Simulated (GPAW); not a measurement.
**How little is enough? Convergence of the optics of CuI (Marshite)**

Numerical settings are varied one series at a time, to find where the response of CuI (Marshite) stops changing and what that costs.

Calculated with GPAW 26.7.0; DFT, PBE, plane-wave PAW (GPAW data sets), scalar-relativistic, RPA, optical limit.

The database entry behind the starting cell differs from later determinations by our own check (about 0.15 % long (mineral sample)), so it need not match the best structure at ambient conditions.

**1. The structure**

Symmetry: F-43m, No. 216, cubic system. The conventional cell has a = 6.063 Å, b = 6.063 Å, c = 6.063 Å, α = 90.00°, β = 90.00°, γ = 90.00°. Nearest to I lie 4 Cu at 2.63 Å. Cu has 4 I at 2.63 Å nearest. Farther neighbours and most contacts between anions are not listed.

Coordinates:

```
I Cu
1.0
     0.00000    3.03150    3.03150
     3.03150    0.00000    3.03150
     3.03150    3.03150    0.00000
I Cu
1 1
Direct
  0.00000 0.00000 0.00000
  0.75000 0.75000 0.75000
```

**2. Ground state**

The self-consistent density comes first; it also tells whether there is a gap, which decides the occupations and the need for a Drude term.

gs.py

```python
from ase import Atoms
from ase.dft.bandgap import bandgap
from gpaw import GPAW, PW, FermiDirac

atoms = Atoms(['I', 'Cu'],
              cell=[[0.000000000000, 3.031500000000, 3.031500000000],
                    [3.031500000000, 0.000000000000, 3.031500000000],
                    [3.031500000000, 3.031500000000, 0.000000000000]],
              scaled_positions=[[0.000000000000, 0.000000000000, 0.000000000000],
                                [0.750000000000, 0.750000000000, 0.750000000000]],
              pbc=[True, True, True])
atoms.calc = GPAW(mode=PW(500), xc='PBE', kpts={'size': (6, 6, 6), 'gamma': True},
                  occupations=FermiDirac(0.05), maxiter=150, txt='gs.txt')
print('energy (eV)', atoms.get_potential_energy())
print('Fermi level (eV)', atoms.calc.get_fermi_level())
print('valence electrons', atoms.calc.get_number_of_electrons())
print('gap (eV)', bandgap(atoms.calc, output=None)[0])
print('direct gap (eV)', bandgap(atoms.calc, direct=True, output=None)[0])
atoms.calc.write('gs.gpw')
```

Run with:

```bash
> OMP_NUM_THREADS=1 python gs.py
```

Numbers of over 12 decimals in the logs are rounded to 6 here.

Output:

```text
__  _  _
 | _ |_)|_||  |
 |__||  | ||/\| - 26.7.0

Versions:
  Python: 3.12.14
  ASE:    3.29.0
  Numpy:  2.5.5
  Scipy:  1.18.1
  Libxc:  7.0.0

Input parameters:
  mode=PW(ecut=500.0),
  kpts=MonkhorstPack(size=(6, 6, 6), gamma=True),
  maxiter=150,
  occupations=Occupations(name='fermi-dirac', width=0.05, fixmagmom=False),
  xc=XC(name='PBE')

Diagonalizing LCAO Hamiltonian
Converting LCAO to pw mode

[...]
|          1 |         0.824 |     2.000 |
|          2 |         0.824 |     2.000 |
[...]
|         11 |         9.359 |     0.000 |
|         12 |         9.359 |     0.000 |

Gap: 1.137 eV
Transition (v -> c):
  (s=0, k=0, n=8, [0.00, 0.00, 0.00]) -> (s=0, k=0, n=9, [0.00, 0.00, 0.00])
No difference between direct/indirect transitions

--- standard output ---
energy (eV) -5.441324
Fermi level (eV) 5.073370
valence electrons 18.0
gap (eV) 1.137254
direct gap (eV) 1.137254
[key lines of the parts left out:]
Converged in 9 steps
Free energy:      -5.441324
dipole moment: (-27.537024, -27.537024, -27.537024)  # |e|*Ang
```

Run time: 8 s. Hardware: 1 thread of Arm Neoverse V1, shared host; peak memory 0.15 GiB.

There is a gap, 1.14 eV on this mesh (points off the mesh can give less), so no carriers' term is needed.

**3. Bands for the response**

At the fixed density, many empty bands are solved on the mesh of the response, since the spectrum sums over them.

nscf.py

```python
from ase.dft.bandgap import bandgap
from gpaw import GPAW, FermiDirac

calc = GPAW('gs.gpw').fixed_density(kpts={'size': (10, 10, 10), 'gamma': True}, nbands=59, convergence={'bands': 53},
                                    occupations=FermiDirac(0.001), txt='nscf.txt')
print('gap (eV)', bandgap(calc, output=None)[0])
print('direct gap (eV)', bandgap(calc, direct=True, output=None)[0])
print('top band over the Fermi level (eV)', min(calc.get_eigenvalues(kpt=k)[52] for k in range(len(calc.get_ibz_k_points()))) - calc.get_fermi_level())
calc.write('full.gpw', mode='all')
```

Run with:

```bash
> OMP_NUM_THREADS=1 python nscf.py
```

Output:

```text
Diagonalizing LCAO Hamiltonian
Converting LCAO to pw mode
convergence criteria:
- Maximum integral of absolute [eigenst]ate change: 4e-08 eV^2 / valence electron
maximum number of iterations: 150

SCF iterations
|iter     |      energy | eigst |  dens |
|iter:   1||             | +3.94 |       |
|iter:   2||             | +2.63 |       |
|iter:   3||             | +1.55 |       |
[...]
|iter:  14||             | -6.94 |       |
|iter:  15||             | -7.24 |       |
|iter:  16||             | -7.49c|       |
SCF steps: 16
  __  _  _
 | _ |_)|_||  |
 |__||  | ||/\| - 26.7.0

Versions:
  Python: 3.12.14
  ASE:    3.29.0
  Numpy:  2.5.5
  Scipy:  1.18.1
  Libxc:  7.0.0

Input parameters:
  mode=PW(ecut=500.0),
  convergence={'bands': 53},
  gpts=array([24, 24, 24]),
  kpts=MonkhorstPack(size=(10, 10, 10), gamma=True),
  maxiter=150,
  nbands=59,
  occupations=Occupations(name='fermi-dirac', width=0.001, fixmagmom=False),
  parallel={},
  xc=XC(name='PBE')

--- standard output ---
gap (eV) 1.137254
direct gap (eV) 1.137254
top band over the Fermi level (eV) 37.966101
```

It took 1.9 min on 1 thread; peak memory 0.24 GiB.

**4. Dielectric function, RPA**

Local fields let the induced charge screen the field inside the cell, which as a rule lowers ε, most along directions where the density is uneven.

df.py

```python
from gpaw.response.df import DielectricFunction

df = DielectricFunction('full.gpw', frequencies={'type': 'nonlinear', 'domega0': 0.03, 'omega2': 8},
                        ecut=60,
                        eta=0.15,
                        nbands=53,
                        txt='df.txt')
for direction in ['x']:
    df.get_dielectric_function(xc='RPA', direction=direction, filename=f'df_{direction}.csv')
```

Run with:

```bash
> OMP_NUM_THREADS=1 python df.py
```

Output:

```text
Using integrator: PointIntegrator
NonLinearFrequencyDescriptor(from 0.000 to 62.066 eV, 492 points)
Nonperiodic BCs:  [False False False]
Using integrator: PointIntegrator
NonLinearFrequencyDescriptor(from 0.000 to 62.066 eV, 492 points)
Nonperiodic BCs:  [False False False]

Calculating chi0 body with:
    Ground state adapter containing:
    Number of spins: 1
    Number of kpoints: 1000
    Number of irreducible kpoints: 47
    Number of completely occupied states: 9
    Number of partially occupied states: 9

    Linear response parametrization:
    q_c: [0.0, 0.0, 0.0]
[...]
Calculating chi0 optical extensions with:
    Ground state adapter containing:
    Number of spins: 1
    Number of kpoints: 1000
    Number of irreducible kpoints: 47
    Number of completely occupied states: 9
    Number of partially occupied states: 9

    Linear response parametrization:
    Number of frequency points: 492
    Planewave cutoff: 60.0
    Number of bands: 53
    Number of planewaves: 59
    Broadening (eta): 0.15
Integrating chi0 head and wings.

Symmetries of q_c:
    Direct symmetries (Uq -> q): 24
    Indirect symmetries (TUq -> q): 24
In total 48 allowed symmetries.

47 groups of equivalent kpoints. 95.3% reduction.

Integral kind: spectral function wings
```

Run time: 15 s. Hardware: 1 thread; peak memory 0.32 GiB.

The Im ε, E ∥ x has structure finer than the step of the table below, so its rows give means over 0.5 eV, whole bins alone (the curve runs from 0 to 15.0 eV). Peaks (eV: height): 3.34: 4.58, 4.65: 6.90, 7.32: 7.51.

Sum at mesh points, not converged in k; values under the direct gap are tails of Lorentzian lines. Im ε, E ∥ x against photon energy; means over each step:

| photon energy (eV) | Im ε, E ∥ x |
| --- | --- |
| 0.5 | 0.0848 |
| 1.0 | 0.481 |
| 1.5 | 0.880 |
| 2.0 | 1.35 |
| 2.5 | 2.19 |
| 3.0 | 3.55 |
| 3.5 | 3.74 |
| 4.0 | 4.85 |
| 4.5 | 6.44 |
| 5.0 | 4.21 |
| 5.5 | 4.04 |
| 6.0 | 5.56 |
| 6.5 | 5.77 |
| 7.0 | 6.97 |
| 7.5 | 5.79 |
| 8.0 | 2.84 |
| 8.5 | 2.91 |
| 9.0 | 2.81 |
| 9.5 | 3.15 |
| 10.0 | 2.55 |
| 10.5 | 2.09 |
| 11.0 | 1.48 |
| 11.5 | 1.20 |
| 12.0 | 1.24 |
| 12.5 | 1.10 |
| 13.0 | 1.02 |
| 13.5 | 0.931 |
| 14.0 | 0.805 |
| 14.5 | 0.694 |

**5. K-mesh of the sum at mesh points**

A plain sum over mesh points converges slowly, because sharp features of the joint density of states are sampled at few places.

df.py: that of step 4 with these lines changed.

```diff
@@ -5,3 +5,3 @@
                         eta=0.15,
-                        nbands=53,
+                        nbands=37,
                         txt='df.txt')
```

Each run of this series follows a band step on its own mesh, and only the first axis is run.

| k-mesh of the sum at mesh points | electronic dielectric constant ε∞, mean over x, y and z (by symmetry where fewer were run) | against the last (%) | curve against the last (%) | time | memory (GiB) |
| --- | --- | --- | --- | --- | --- |
| 4×4×4 | 9.178 | +50.70 | 49.4 | 21 s | 0.3 |
| 5×5×5 | 7.487 | +22.93 | 32.2 | 25 s | 0.3 |
| 7×7×7 | 6.401 | +5.09 | 20.3 | 45 s | 0.31 |
| 10×10×10 | 6.091 | +0.00 | 0.0 | 2.1 min | 0.32 |

The curve's departure is the area between Im ε of a run and of the last, over the area under the last, as far as both reach. Times are for 1 thread of Arm Neoverse V1, shared host, the bands' step included.

The Im ε has structure finer than the step of the table below, so its rows give means over 0.25 eV, whole bins alone (the curve runs from 0 to 15.0 eV). Peaks (eV: height): 4×4×4 1.144: 9.49, 2.663: 12.2, 4.290: 15.1, 5.918: 10.7, 7.097: 11.1; 7×7×7 1.144: 1.90, 2.095: 3.15, 2.819: 4.94, 3.679: 5.83, 4.334: 7.24, 6.875: 8.19; 10×10×10 3.343: 4.58, 4.654: 6.90, 7.323: 7.51.

The runs together. The Im ε by photon energy; means over each step:

| photon energy (eV) | 4×4×4 | 7×7×7 | 10×10×10 |
| --- | --- | --- | --- |
| 0.25 | 0.185 | 0.0528 | 0.0347 |
| 0.50 | 0.491 | 0.130 | 0.0801 |
| 0.75 | 1.36 | 0.320 | 0.170 |
| 1.00 | 5.52 | 1.14 | 0.493 |
| 1.25 | 6.44 | 1.34 | 0.648 |
| 1.50 | 1.82 | 0.601 | 0.737 |
| 1.75 | 0.998 | 0.819 | 1.46 |
| 2.00 | 1.07 | 2.37 | 1.22 |
| 2.25 | 2.02 | 2.03 | 1.69 |
| 2.50 | 6.88 | 1.94 | 2.07 |
| 2.75 | 10.5 | 4.38 | 3.25 |
| 3.00 | 5.05 | 3.27 | 3.37 |
| 3.25 | 1.99 | 2.21 | 4.10 |
| 3.50 | 1.79 | 4.47 | 3.75 |
| 3.75 | 2.57 | 5.30 | 3.21 |
| 4.00 | 7.36 | 3.89 | 4.94 |
| 4.25 | 14.1 | 6.11 | 6.23 |
| 4.50 | 8.20 | 5.57 | 6.39 |
| 4.75 | 4.24 | 5.28 | 5.96 |
| 5.00 | 3.18 | 5.07 | 3.93 |
| 5.25 | 1.96 | 3.88 | 3.77 |
| 5.50 | 2.61 | 3.97 | 3.91 |
| 5.75 | 7.19 | 5.15 | 4.75 |
| 6.00 | 9.07 | 5.37 | 5.58 |
| 6.25 | 5.19 | 5.02 | 6.07 |
| 6.50 | 4.27 | 6.00 | 5.59 |
| 6.75 | 5.89 | 7.73 | 6.25 |
| 7.00 | 10.3 | 6.93 | 7.01 |
| 7.25 | 7.36 | 4.87 | 7.29 |
| 7.50 | 3.22 | 5.03 | 5.95 |
| 7.75 | 2.51 | 5.13 | 3.50 |
| 8.00 | 2.10 | 4.04 | 2.81 |
| 8.25 | 2.58 | 2.80 | 2.66 |
| 8.50 | 2.34 | 2.68 | 3.02 |
| 8.75 | 2.56 | 2.46 | 2.87 |
| 9.00 | 2.92 | 2.92 | 2.77 |
| 9.25 | 3.32 | 3.10 | 2.91 |
| 9.50 | 2.46 | 2.87 | 3.22 |
| 9.75 | 2.06 | 2.67 | 3.04 |
| 10.00 | 2.61 | 2.73 | 2.55 |
| 10.25 | 2.20 | 2.45 | 2.19 |
| 10.50 | 2.21 | 1.83 | 2.13 |
| 10.75 | 2.70 | 1.63 | 1.80 |
| 11.00 | 2.09 | 1.54 | 1.46 |
| 11.25 | 1.87 | 1.45 | 1.30 |
| 11.50 | 1.86 | 1.24 | 1.20 |
| 11.75 | 1.73 | 1.32 | 1.14 |
| 12.00 | 1.42 | 1.34 | 1.25 |
| 12.25 | 0.978 | 1.27 | 1.27 |
| 12.50 | 1.20 | 1.23 | 1.08 |
| 12.75 | 0.877 | 1.13 | 1.04 |
| 13.00 | 0.723 | 0.853 | 1.03 |
| 13.25 | 0.710 | 0.654 | 0.949 |
| 13.50 | 0.924 | 0.682 | 0.936 |
| 13.75 | 0.920 | 0.851 | 0.887 |
| 14.00 | 0.957 | 0.928 | 0.801 |
| 14.25 | 0.883 | 0.887 | 0.733 |
| 14.50 | 0.518 | 0.804 | 0.687 |
| 14.75 | 0.603 | 0.808 | 0.698 |

The last two runs still differ by 5.1 %, so the k-mesh of the sum at mesh points isn't converged to 1 % within this series. The curve still moves by 20 % between the last two runs.

**6. Number of bands**

Each empty band adds transitions at higher energy and a little to the static response.

df.py: that of step 5 with these lines changed.

```diff
@@ -5,3 +5,3 @@
                         eta=0.15,
-                        nbands=37,
+                        nbands=13,
                         txt='df.txt')
```

The other runs of the series differ from it in this setting alone.

| number of bands | electronic dielectric constant ε∞, mean over x, y and z (by symmetry where fewer were run) | against the last (%) | time | memory (GiB) |
| --- | --- | --- | --- | --- |
| 13 bands | 5.884 | -3.39 | 2 min | 0.29 |
| 16 bands | 5.994 | -1.59 | 2 min | 0.3 |
| 22 bands | 6.045 | -0.76 | 2 min | 0.3 |
| 35 bands | 6.078 | -0.21 | 2.1 min | 0.31 |
| 53 bands | 6.091 | +0.00 | 2.1 min | 0.32 |

Times are for 1 thread of Arm Neoverse V1, shared host, the bands' step included.

The runs together. Im ε against photon energy; read off at these points:

| photon energy (eV) | 13 bands | 22 bands | 53 bands |
| --- | --- | --- | --- |
| 0.00 | 0 | 0 | 0 |
| 0.10 | 0.0131 | 0.0132 | 0.0132 |
| 0.20 | 0.0268 | 0.0269 | 0.0270 |
| 0.30 | 0.0416 | 0.0418 | 0.0419 |
| 0.40 | 0.0583 | 0.0585 | 0.0586 |
| 0.50 | 0.0782 | 0.0785 | 0.0787 |
| 0.60 | 0.104 | 0.104 | 0.104 |
| 0.70 | 0.138 | 0.139 | 0.139 |
| 0.80 | 0.192 | 0.193 | 0.193 |
| 0.90 | 0.287 | 0.288 | 0.288 |
| 1.00 | 0.470 | 0.472 | 0.472 |
| 1.10 | 0.729 | 0.733 | 0.733 |
| 1.20 | 0.725 | 0.728 | 0.729 |
| 1.30 | 0.561 | 0.564 | 0.564 |
| 1.40 | 0.537 | 0.539 | 0.540 |
| 1.50 | 0.674 | 0.677 | 0.678 |
| 1.60 | 1.04 | 1.04 | 1.05 |
| 1.70 | 1.57 | 1.58 | 1.58 |
| 1.80 | 1.49 | 1.50 | 1.50 |
| 1.90 | 1.16 | 1.17 | 1.17 |
| 2.00 | 1.17 | 1.17 | 1.18 |
| 2.10 | 1.33 | 1.34 | 1.34 |
| 2.20 | 1.53 | 1.54 | 1.54 |
| 2.30 | 1.82 | 1.83 | 1.84 |
| 2.40 | 1.97 | 1.98 | 1.98 |
| 2.50 | 2.03 | 2.04 | 2.05 |
| 2.60 | 2.18 | 2.19 | 2.20 |
| 2.70 | 2.83 | 2.85 | 2.86 |
| 2.80 | 3.68 | 3.71 | 3.72 |
| 2.86 | 3.90 | 3.92 | 3.93 |
| 2.90 | 3.79 | 3.81 | 3.82 |
| 3.00 | 3.17 | 3.18 | 3.19 |
| 3.10 | 3.19 | 3.21 | 3.22 |
| 3.20 | 3.80 | 3.83 | 3.84 |
| 3.30 | 4.43 | 4.46 | 4.47 |
| 3.34 | 4.54 | 4.56 | 4.58 |
| 3.40 | 4.41 | 4.43 | 4.43 |
| 3.50 | 3.69 | 3.70 | 3.71 |
| 3.60 | 3.11 | 3.12 | 3.12 |
| 3.70 | 2.95 | 2.97 | 2.98 |
| 3.80 | 3.28 | 3.30 | 3.31 |
| 3.90 | 3.94 | 3.97 | 3.99 |
| 4.00 | 4.94 | 4.97 | 5.00 |
| 4.10 | 5.73 | 5.76 | 5.79 |
| 4.20 | 6.09 | 6.12 | 6.15 |
| 4.30 | 6.34 | 6.37 | 6.40 |
| 4.40 | 6.15 | 6.18 | 6.21 |
| 4.50 | 6.20 | 6.24 | 6.27 |
| 4.60 | 6.72 | 6.75 | 6.78 |
| 4.65 | 6.85 | 6.87 | 6.90 |
| 4.70 | 6.65 | 6.65 | 6.67 |
| 4.80 | 5.40 | 5.40 | 5.40 |
| 4.90 | 4.41 | 4.41 | 4.42 |
| 5.00 | 3.81 | 3.82 | 3.83 |

From 22 bands on, the result stays within 1 % of the last run, at 94 % of its time.

**7. Local-field cutoff**

This series holds local fields. The dielectric matrix grows with this cutoff, and its cost grows faster.

df.py

```python
from gpaw.response.df import DielectricFunction

df = DielectricFunction('full.gpw', frequencies={'type': 'nonlinear', 'domega0': 0.03, 'omega2': 8},
                        ecut=10,
                        eta=0.15,
                        nbands=53,
                        txt='df.txt')
for direction in ['x']:
    df.get_dielectric_function(xc='RPA', direction=direction, filename=f'df_{direction}.csv')
```

The other runs of the series differ from it in this setting alone.

| local-field cutoff | electronic dielectric constant ε∞, mean over x, y and z (by symmetry where fewer were run) | against the last (%) | curve against the last (%) | time | memory (GiB) |
| --- | --- | --- | --- | --- | --- |
| 10 eV | 6.722 | +10.87 | 19.0 | 2.1 min | 0.25 |
| 20 eV | 6.137 | +1.22 | 4.6 | 2.1 min | 0.26 |
| 40 eV | 6.123 | +0.99 | 3.4 | 2.1 min | 0.26 |
| 60 eV | 6.091 | +0.46 | 0.8 | 2.1 min | 0.32 |
| 100 eV | 6.072 | +0.15 | 0.2 | 2.2 min | 0.67 |
| 150 eV | 6.063 | +0.00 | 0.0 | 2.5 min | 1.7 |

Times are for 1 thread of Arm Neoverse V1, shared host, the bands' step included.

The runs together. Im ε against photon energy; read off at these points:

| photon energy (eV) | 10 eV | 60 eV | 150 eV |
| --- | --- | --- | --- |
| 0.000 | 0 | 0 | 0 |
| 0.250 | 0.0352 | 0.0342 | 0.0339 |
| 0.500 | 0.0804 | 0.0787 | 0.0779 |
| 0.750 | 0.164 | 0.163 | 0.161 |
| 1.000 | 0.468 | 0.472 | 0.468 |
| 1.250 | 0.629 | 0.636 | 0.631 |
| 1.500 | 0.676 | 0.678 | 0.670 |
| 1.750 | 1.61 | 1.63 | 1.62 |
| 2.000 | 1.17 | 1.18 | 1.16 |
| 2.250 | 1.70 | 1.71 | 1.68 |
| 2.500 | 2.06 | 2.05 | 2.01 |
| 2.750 | 3.36 | 3.32 | 3.25 |
| 3.000 | 3.19 | 3.19 | 3.14 |
| 3.250 | 4.24 | 4.18 | 4.09 |
| 3.343 | 4.56 | 4.58 | 4.51 |
| 3.500 | 3.59 | 3.71 | 3.68 |
| 3.750 | 3.21 | 3.09 | 3.05 |
| 4.000 | 5.39 | 5.00 | 4.91 |
| 4.250 | 6.93 | 6.30 | 6.26 |
| 4.500 | 7.16 | 6.27 | 6.28 |
| 4.654 | 7.83 | 6.90 | 6.95 |
| 4.750 | 6.77 | 6.08 | 6.18 |
| 5.000 | 4.70 | 3.83 | 3.88 |
| 5.250 | 5.07 | 3.81 | 3.82 |
| 5.500 | 5.40 | 3.83 | 3.83 |
| 5.750 | 7.06 | 4.73 | 4.72 |
| 6.000 | 8.13 | 5.58 | 5.55 |
| 6.250 | 8.49 | 6.15 | 6.10 |
| 6.500 | 7.43 | 5.49 | 5.45 |
| 6.750 | 9.16 | 6.17 | 6.09 |
| 6.875 | 9.93 | 7.23 | 7.14 |
| 7.000 | 8.72 | 6.97 | 6.91 |
| 7.250 | 8.39 | 7.38 | 7.35 |
| 7.323 | 7.87 | 7.51 | 7.50 |
| 7.500 | 5.51 | 5.99 | 6.04 |
| 7.750 | 3.49 | 3.39 | 3.43 |
| 8.000 | 3.30 | 2.82 | 2.84 |
| 8.250 | 3.59 | 2.62 | 2.63 |
| 8.454 | 4.37 | 3.05 | 3.06 |
| 8.500 | 4.35 | 3.09 | 3.11 |
| 8.750 | 3.99 | 2.86 | 2.86 |
| 9.000 | 3.67 | 2.74 | 2.74 |
| 9.250 | 3.84 | 2.91 | 2.91 |
| 9.500 | 3.73 | 3.24 | 3.24 |
| 9.750 | 2.80 | 3.03 | 3.03 |
| 10.000 | 2.29 | 2.56 | 2.57 |
| 10.250 | 2.02 | 2.17 | 2.17 |
| 10.500 | 1.85 | 2.15 | 2.15 |
| 10.750 | 1.49 | 1.79 | 1.80 |
| 11.000 | 1.34 | 1.46 | 1.47 |
| 11.250 | 1.24 | 1.28 | 1.29 |
| 11.500 | 1.17 | 1.20 | 1.21 |
| 11.750 | 1.23 | 1.13 | 1.13 |
| 12.000 | 1.30 | 1.25 | 1.25 |
| 12.250 | 1.23 | 1.30 | 1.30 |
| 12.500 | 1.00 | 1.07 | 1.07 |
| 12.750 | 1.06 | 1.03 | 1.03 |
| 13.000 | 0.985 | 1.04 | 1.04 |
| 13.250 | 0.962 | 0.939 | 0.938 |
| 13.500 | 0.902 | 0.939 | 0.937 |
| 13.750 | 0.880 | 0.897 | 0.894 |
| 14.000 | 0.804 | 0.798 | 0.796 |
| 14.250 | 0.766 | 0.730 | 0.728 |
| 14.500 | 0.730 | 0.681 | 0.679 |
| 14.750 | 0.806 | 0.693 | 0.689 |

From 40 eV on, the result stays within 1 % of the last run, at 86 % of its time. The whole curve is within 5 % from 20 eV on. The first run holds no local fields at all, since the cutoff lies under the shortest reciprocal vector.

**8. Summary of results**

```
k-mesh of the sum at mesh points : not converged (6.091, 2.1 min)
number of bands                  : 22 bands (6.045, 2 min)
local-field cutoff               : 40 eV (6.123, 2.1 min)
```

What this shows: Settings that hold the static response within 1 %: local-field cutoff: 40 eV; number of bands: 22 bands. Not converged here: k-mesh of the sum at mesh points. The static response is most sensitive to the k-mesh of the sum at mesh points, where the cheapest run is off by 50.7 %. For the whole curve within 5 %: local-field cutoff: 20 eV. Converging each setting alone doesn't prove that they hold together. Convergence concerns the numerics only. Excitons and phonon-assisted transitions are missing; PBE gaps are as a rule too small, which pulls the onset down and ε∞ up. Spin-orbit coupling is left out although heavy atoms are present. In this version of GPAW the matrix elements of the optical limit are incomplete, which can lower ε − 1 by up to a tenth where first-row anions or d states rule, and shift it by more in d metals. In the base run the sum runs over mesh points 0.18 Å⁻¹ apart with no interpolation, so peaks are partly noise of the mesh; over so small a direct gap single mesh points weigh heavily, so ε∞, n and their changes from run to run can be far off.

[Machine, clock and banner lines and Python warnings are left out of the logs.]

[Logs are printed without paths, hosts, clocks, repeated set-up lines and the standing remarks that a program may print on its own settings, such as how far it seeks lower states.]

[Hosts, paths, dates, database ids (printed as entryN), source tags and the programs' standing remarks are cut or masked in the printed files.]
